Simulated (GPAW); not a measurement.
**Cost against accuracy in the optics of MgO (Periclase)**

Aim: to see which settings the spectrum of MgO (Periclase) depends on, and what each costs. The cell comes from an older database entry, whose edges can differ from later determinations, mostly by under a per cent.

Main program and level: GPAW 26.7.0; DFT, PBE, plane-wave PAW (GPAW data sets), scalar-relativistic, RPA, optical limit.

The database entry behind the starting cell differs from later determinations by our own check (about 0.1 % long), so it need not match the best structure at ambient conditions.

## 1. The starting structure

It takes space group Fm-3m (No. 225, cubic). The conventional cell has a = 4.217 Å, b = 4.217 Å, c = 4.217 Å, α = 90.00°, β = 90.00°, γ = 90.00°. Nearest to Mg lie 6 O at 2.11 Å. O has 6 Mg at 2.11 Å nearest. Farther neighbours and most contacts between anions are not listed.

Coordinates:

```cif
data_structure
_symmetry_space_group_name_H-M 'P 1'
_symmetry_Int_Tables_number 1
_cell_length_a 2.9819
_cell_length_b 2.9819
_cell_length_c 2.9819
_cell_angle_alpha 60.000
_cell_angle_beta 60.000
_cell_angle_gamma 60.000
_cell_volume 18.75
loop_
_atom_site_label
_atom_site_type_symbol
_atom_site_fract_x
_atom_site_fract_y
_atom_site_fract_z
_atom_site_occupancy
Mg1 Mg 0.00000 0.00000 0.00000 1
O2 O 0.50000 0.50000 0.50000 1
```

## 2. Dielectric function, RPA

Transitions between filled and empty bands, summed over the zone, give the optical response, so mesh, band count and broadening shape it.

The induced potential is part of this response.

File df.py:

```python
from gpaw.response.df import DielectricFunction

df = DielectricFunction('full.gpw', frequencies={'type': 'nonlinear', 'domega0': 0.03, 'omega2': 8},
                        ecut=50,
                        eta=0.15,
                        nbands=20,
                        txt='df.txt')
for direction in ['x']:
    df.get_dielectric_function(xc='RPA', direction=direction, filename=f'df_{direction}.csv')
```

Started as:

```sh
$ OMP_NUM_THREADS=1 python df.py
```

Numbers of over 12 decimals in the logs are rounded to 6 here.

The log of the run:

```text
Using integrator: PointIntegrator
NonLinearFrequencyDescriptor(from 0.000 to 111.860 eV, 550 points)
Nonperiodic BCs:  [False False False]
Using integrator: PointIntegrator
NonLinearFrequencyDescriptor(from 0.000 to 111.860 eV, 550 points)
Nonperiodic BCs:  [False False False]

Calculating chi0 body with:
    Ground state adapter containing:
    Number of spins: 1
    Number of kpoints: 2744
    Number of irreducible kpoints: 104
    Number of completely occupied states: 8
    Number of partially occupied states: 8

    Linear response parametrization:
    q_c: [0.0, 0.0, 0.0]
[...]
Calculating chi0 optical extensions with:
    Ground state adapter containing:
    Number of spins: 1
    Number of kpoints: 2744
    Number of irreducible kpoints: 104
    Number of completely occupied states: 8
    Number of partially occupied states: 8

    Linear response parametrization:
    Number of frequency points: 550
    Planewave cutoff: 50.0
    Number of bands: 20
    Number of planewaves: 15
    Broadening (eta): 0.15
Integrating chi0 head and wings.

Symmetries of q_c:
    Direct symmetries (Uq -> q): 48
    Indirect symmetries (TUq -> q): 0
In total 48 allowed symmetries.

104 groups of equivalent kpoints. 96.209913% reduction.

Integral kind: spectral function wings
```

Elapsed: 3.7 s, on 1 thread of Intel Xeon Platinum 8559C (Emerald Rapids), shared host; peak memory 0.2 GiB.

Numbers from this step:

```
electronic dielectric constant ε∞, mean over x, y and z (by symmetry where fewer were run) : 3.038
main peak of Im epsilon, first axis                                                        : 11.04 eV
```

The Im ε, E ∥ x has structure finer than the step of the table below, so its rows give means over 0.5 eV, whole bins alone (the curve runs from 0 to 14.0 eV). Peaks (eV: height): 5.97: 1.33, 6.87: 1.59, 8.89: 3.54, 10.17: 3.16, 11.03: 4.61.

Values under the direct gap are tails of Lorentzian lines. Im ε, E ∥ x against photon energy; means over each step:

photon energy (eV), Im ε, E ∥ x and a bar:
```
      0.5       0.00 
      1.0       0.01 
      1.5       0.01 
      2.0       0.01 
      2.5       0.02 
      3.0       0.03 
      3.5       0.04 
      4.0       0.06 
      4.5       0.14 #
      5.0       0.51 ####
      5.5       0.75 #####
      6.0       1.02 #######
      6.5       1.11 ########
      7.0       1.33 #########
      7.5       1.54 ###########
      8.0       1.94 ##############
      8.5       2.81 ####################
      9.0       3.20 ######################
      9.5       2.89 ####################
     10.0       2.81 ####################
     10.5       2.78 ###################
     11.0       4.29 ##############################
     11.5       3.37 ########################
     12.0       2.70 ###################
     12.5       2.36 #################
     13.0       2.13 ###############
     13.5       1.72 ############
```

## 3. Scissors of 0.4 eV

A scissors shift moves all empty bands up rigidly, as a cheap stand-in for the quasiparticle correction.

df.py: that of step 2 with these lines changed.

```diff
@@ -6,2 +6,3 @@
                         nbands=20,
+                        eshift=0.4,
                         txt='df.txt')
```

Started as:

```sh
$ OMP_NUM_THREADS=1 python df.py
```

The log of the run:

```text
Using integrator: PointIntegrator
NonLinearFrequencyDescriptor(from 0.000 to 111.860 eV, 550 points)
Nonperiodic BCs:  [False False False]
Using integrator: PointIntegrator
NonLinearFrequencyDescriptor(from 0.000 to 111.860 eV, 550 points)
Nonperiodic BCs:  [False False False]

Calculating chi0 body with:
    Ground state adapter containing:
    Number of spins: 1
    Number of kpoints: 2744
    Number of irreducible kpoints: 104
    Number of completely occupied states: 8
    Number of partially occupied states: 8

    Linear response parametrization:
    q_c: [0.0, 0.0, 0.0]
[...]
Calculating chi0 optical extensions with:
    Ground state adapter containing:
    Number of spins: 1
    Number of kpoints: 2744
    Number of irreducible kpoints: 104
    Number of completely occupied states: 8
    Number of partially occupied states: 8

    Linear response parametrization:
    Number of frequency points: 550
    Planewave cutoff: 50.0
    Number of bands: 20
    Number of planewaves: 15
    Broadening (eta): 0.15
Integrating chi0 head and wings.

Symmetries of q_c:
    Direct symmetries (Uq -> q): 48
    Indirect symmetries (TUq -> q): 0
In total 48 allowed symmetries.

104 groups of equivalent kpoints. 96.209913% reduction.

Integral kind: spectral function wings
```

Wall time 3.8 s (1 thread); peak memory 0.2 GiB.

Read-outs, printed or worked out from the files:

| Item | Value |
| --- | --- |
| electronic dielectric constant ε∞, mean over x, y and z (by symmetry where fewer were run) | 2.967 |
| main peak of Im epsilon, first axis | 11.44 eV |

The Im ε has structure finer than the step of the table below, so its rows give means over 0.5 eV, whole bins alone (the curve runs from 0 to 14.0 eV). Peaks (eV: height): base run 5.97: 1.33, 6.87: 1.59, 8.89: 3.54, 10.17: 3.16, 11.03: 4.61; scissors of 0.4 eV 6.39: 1.32, 7.32: 1.58, 9.35: 3.53, 10.59: 3.13, 11.40: 4.60.

The runs together. The Im ε by photon energy; means over each step:

| photon energy (eV) | base run | scissors of 0.4 eV |
| --- | --- | --- |
| 0.5 | 0.00308 | 0.00267 |
| 1.0 | 0.00631 | 0.00545 |
| 1.5 | 0.00990 | 0.00850 |
| 2.0 | 0.0141 | 0.0120 |
| 2.5 | 0.0194 | 0.0162 |
| 3.0 | 0.0265 | 0.0216 |
| 3.5 | 0.0374 | 0.0291 |
| 4.0 | 0.0583 | 0.0412 |
| 4.5 | 0.142 | 0.0663 |
| 5.0 | 0.513 | 0.183 |
| 5.5 | 0.750 | 0.591 |
| 6.0 | 1.02 | 0.806 |
| 6.5 | 1.11 | 0.980 |
| 7.0 | 1.33 | 1.26 |
| 7.5 | 1.54 | 1.28 |
| 8.0 | 1.94 | 1.66 |
| 8.5 | 2.81 | 2.08 |
| 9.0 | 3.20 | 2.96 |
| 9.5 | 2.89 | 3.15 |
| 10.0 | 2.81 | 2.80 |
| 10.5 | 2.78 | 2.87 |
| 11.0 | 4.29 | 2.96 |
| 11.5 | 3.37 | 4.30 |
| 12.0 | 2.70 | 3.15 |
| 12.5 | 2.36 | 2.67 |
| 13.0 | 2.13 | 2.27 |
| 13.5 | 1.72 | 2.08 |

ε∞ goes from 3.04 to 2.97 and the main peak goes from 11.0 to 11.4 eV, at about the same cost.

## 4. Scissors of 0.8 eV

df.py: that of step 3 with these lines changed.

```diff
@@ -6,3 +6,3 @@
                         nbands=20,
-                        eshift=0.4,
+                        eshift=0.8,
                         txt='df.txt')
```

Started as:

```sh
$ OMP_NUM_THREADS=1 python df.py
```

The log of the run:

```text
Using integrator: PointIntegrator
NonLinearFrequencyDescriptor(from 0.000 to 111.860 eV, 550 points)
Nonperiodic BCs:  [False False False]
Using integrator: PointIntegrator
NonLinearFrequencyDescriptor(from 0.000 to 111.860 eV, 550 points)
Nonperiodic BCs:  [False False False]

Calculating chi0 body with:
    Ground state adapter containing:
    Number of spins: 1
    Number of kpoints: 2744
    Number of irreducible kpoints: 104
    Number of completely occupied states: 8
    Number of partially occupied states: 8

    Linear response parametrization:
    q_c: [0.0, 0.0, 0.0]
[...]
Calculating chi0 optical extensions with:
    Ground state adapter containing:
    Number of spins: 1
    Number of kpoints: 2744
    Number of irreducible kpoints: 104
    Number of completely occupied states: 8
    Number of partially occupied states: 8

    Linear response parametrization:
    Number of frequency points: 550
    Planewave cutoff: 50.0
    Number of bands: 20
    Number of planewaves: 15
    Broadening (eta): 0.15
Integrating chi0 head and wings.

Symmetries of q_c:
    Direct symmetries (Uq -> q): 48
    Indirect symmetries (TUq -> q): 0
In total 48 allowed symmetries.

104 groups of equivalent kpoints. 96.209913% reduction.

Integral kind: spectral function wings
```

The job ended after 3.7 s (1 thread; peak memory 0.2 GiB).

Numbers from this step:

- electronic dielectric constant ε∞, mean over x, y and z (by symmetry where fewer were run): 2.901
- main peak of Im epsilon, first axis: 11.84 eV

The Im ε has structure finer than the step of the table below, so its rows give means over 0.5 eV, whole bins alone (the curve runs from 0 to 14.0 eV). Peaks (eV: height): base run 5.97: 1.33, 6.87: 1.59, 8.89: 3.54, 10.17: 3.16, 11.03: 4.61; scissors of 0.8 eV 6.76: 1.33, 7.67: 1.58, 9.68: 3.53, 10.95: 3.16, 11.87: 4.60.

The runs together. Table of Im ε by photon energy; means over each step:

```csv
photon energy (eV),base run,scissors of 0.8 eV
0.5,0.00308,0.00233
1.0,0.00631,0.00476
1.5,0.00990,0.00737
2.0,0.0141,0.0103
2.5,0.0194,0.0138
3.0,0.0265,0.0181
3.5,0.0374,0.0237
4.0,0.0583,0.0318
4.5,0.142,0.0452
5.0,0.513,0.0767
5.5,0.750,0.236
6.0,1.02,0.651
6.5,1.11,0.910
7.0,1.33,0.929
7.5,1.54,1.38
8.0,1.94,1.27
8.5,2.81,1.75
9.0,3.20,2.27
9.5,2.89,3.09
10.0,2.81,3.06
10.5,2.78,2.70
11.0,4.29,2.89
11.5,3.37,3.30
12.0,2.70,4.16
12.5,2.36,2.96
13.0,2.13,2.63
13.5,1.72,2.21
```

ε∞ goes from 3.04 to 2.90 and the main peak goes from 11.0 to 11.8 eV, at about the same cost.

## 5. Scissors of 1.2 eV

The gap is opened by hand; the transitions move up and the static response falls.

df.py: that of step 4 with these lines changed.

```diff
@@ -6,3 +6,3 @@
                         nbands=20,
-                        eshift=0.8,
+                        eshift=1.2,
                         txt='df.txt')
```

Started as:

```sh
$ OMP_NUM_THREADS=1 python df.py
```

The log of the run:

```text
Using integrator: PointIntegrator
NonLinearFrequencyDescriptor(from 0.000 to 111.860 eV, 550 points)
Nonperiodic BCs:  [False False False]
Using integrator: PointIntegrator
NonLinearFrequencyDescriptor(from 0.000 to 111.860 eV, 550 points)
Nonperiodic BCs:  [False False False]

Calculating chi0 body with:
    Ground state adapter containing:
    Number of spins: 1
    Number of kpoints: 2744
    Number of irreducible kpoints: 104
    Number of completely occupied states: 8
    Number of partially occupied states: 8

    Linear response parametrization:
    q_c: [0.0, 0.0, 0.0]
[...]
Calculating chi0 optical extensions with:
    Ground state adapter containing:
    Number of spins: 1
    Number of kpoints: 2744
    Number of irreducible kpoints: 104
    Number of completely occupied states: 8
    Number of partially occupied states: 8

    Linear response parametrization:
    Number of frequency points: 550
    Planewave cutoff: 50.0
    Number of bands: 20
    Number of planewaves: 15
    Broadening (eta): 0.15
Integrating chi0 head and wings.

Symmetries of q_c:
    Direct symmetries (Uq -> q): 48
    Indirect symmetries (TUq -> q): 0
In total 48 allowed symmetries.

104 groups of equivalent kpoints. 96.209913% reduction.

Integral kind: spectral function wings
```

Elapsed: 3.7 s, on 1 thread; peak memory 0.2 GiB.

This step gave:

```
electronic dielectric constant ε∞, mean over x, y and z (by symmetry where fewer were run) : 2.841
main peak of Im epsilon, first axis                                                        : 12.24 eV
```

The Im ε has structure finer than the step of the table below, so its rows give means over 0.5 eV, whole bins alone (the curve runs from 0 to 14.0 eV). Peaks (eV: height): base run 5.97: 1.33, 6.87: 1.59, 8.89: 3.54, 10.17: 3.16, 11.03: 4.61; scissors of 1.2 eV 7.15: 1.32, 8.09: 1.59, 10.10: 3.54, 11.33: 3.13, 12.26: 4.61.

The runs together. Table of Im ε by photon energy; means over each step:

```
photon energy (eV)  base run  scissors of 1.2 eV
               0.5   0.00308             0.00205
               1.0   0.00631             0.00418
               1.5   0.00990             0.00646
               2.0    0.0141             0.00898
               2.5    0.0194              0.0119
               3.0    0.0265              0.0154
               3.5    0.0374              0.0198
               4.0    0.0583              0.0257
               4.5     0.142              0.0345
               5.0     0.513              0.0497
               5.5     0.750              0.0909
               6.0      1.02               0.315
               6.5      1.11               0.691
               7.0      1.33                1.01
               7.5      1.54               0.909
               8.0      1.94                1.43
               8.5      2.81                1.30
               9.0      3.20                1.80
               9.5      2.89                2.49
              10.0      2.81                3.17
              10.5      2.78                2.97
              11.0      4.29                2.67
              11.5      3.37                2.84
              12.0      2.70                3.70
              12.5      2.36                3.93
              13.0      2.13                2.82
              13.5      1.72                2.57
```

ε∞ goes from 3.04 to 2.84 and the main peak goes from 11.0 to 12.2 eV, at about the same cost.

## 6. Scissors of 1.6 eV

df.py: that of step 5 with these lines changed.

```diff
@@ -6,3 +6,3 @@
                         nbands=20,
-                        eshift=1.2,
+                        eshift=1.6,
                         txt='df.txt')
```

Started as:

```sh
$ OMP_NUM_THREADS=1 python df.py
```

The log of the run:

```text
Using integrator: PointIntegrator
NonLinearFrequencyDescriptor(from 0.000 to 111.860 eV, 550 points)
Nonperiodic BCs:  [False False False]
Using integrator: PointIntegrator
NonLinearFrequencyDescriptor(from 0.000 to 111.860 eV, 550 points)
Nonperiodic BCs:  [False False False]

Calculating chi0 body with:
    Ground state adapter containing:
    Number of spins: 1
    Number of kpoints: 2744
    Number of irreducible kpoints: 104
    Number of completely occupied states: 8
    Number of partially occupied states: 8

    Linear response parametrization:
    q_c: [0.0, 0.0, 0.0]
[...]
Calculating chi0 optical extensions with:
    Ground state adapter containing:
    Number of spins: 1
    Number of kpoints: 2744
    Number of irreducible kpoints: 104
    Number of completely occupied states: 8
    Number of partially occupied states: 8

    Linear response parametrization:
    Number of frequency points: 550
    Planewave cutoff: 50.0
    Number of bands: 20
    Number of planewaves: 15
    Broadening (eta): 0.15
Integrating chi0 head and wings.

Symmetries of q_c:
    Direct symmetries (Uq -> q): 48
    Indirect symmetries (TUq -> q): 0
In total 48 allowed symmetries.

104 groups of equivalent kpoints. 96.209913% reduction.

Integral kind: spectral function wings
```

It took 3.7 s on 1 thread; peak memory 0.2 GiB.

Numbers from this step:

- electronic dielectric constant ε∞, mean over x, y and z (by symmetry where fewer were run): 2.784
- main peak of Im epsilon, first axis: 12.64 eV

(Part 1 of 2 ends here.)

[Machine, clock and banner lines and Python warnings are left out of the logs.]

[Logs are printed without paths, hosts, clocks, repeated set-up lines and the standing remarks that a program may print on its own settings, such as how far it seeks lower states.]

[Hosts, paths, dates, database ids (printed as entryN), source tags and the programs' standing remarks are cut or masked in the printed files.]
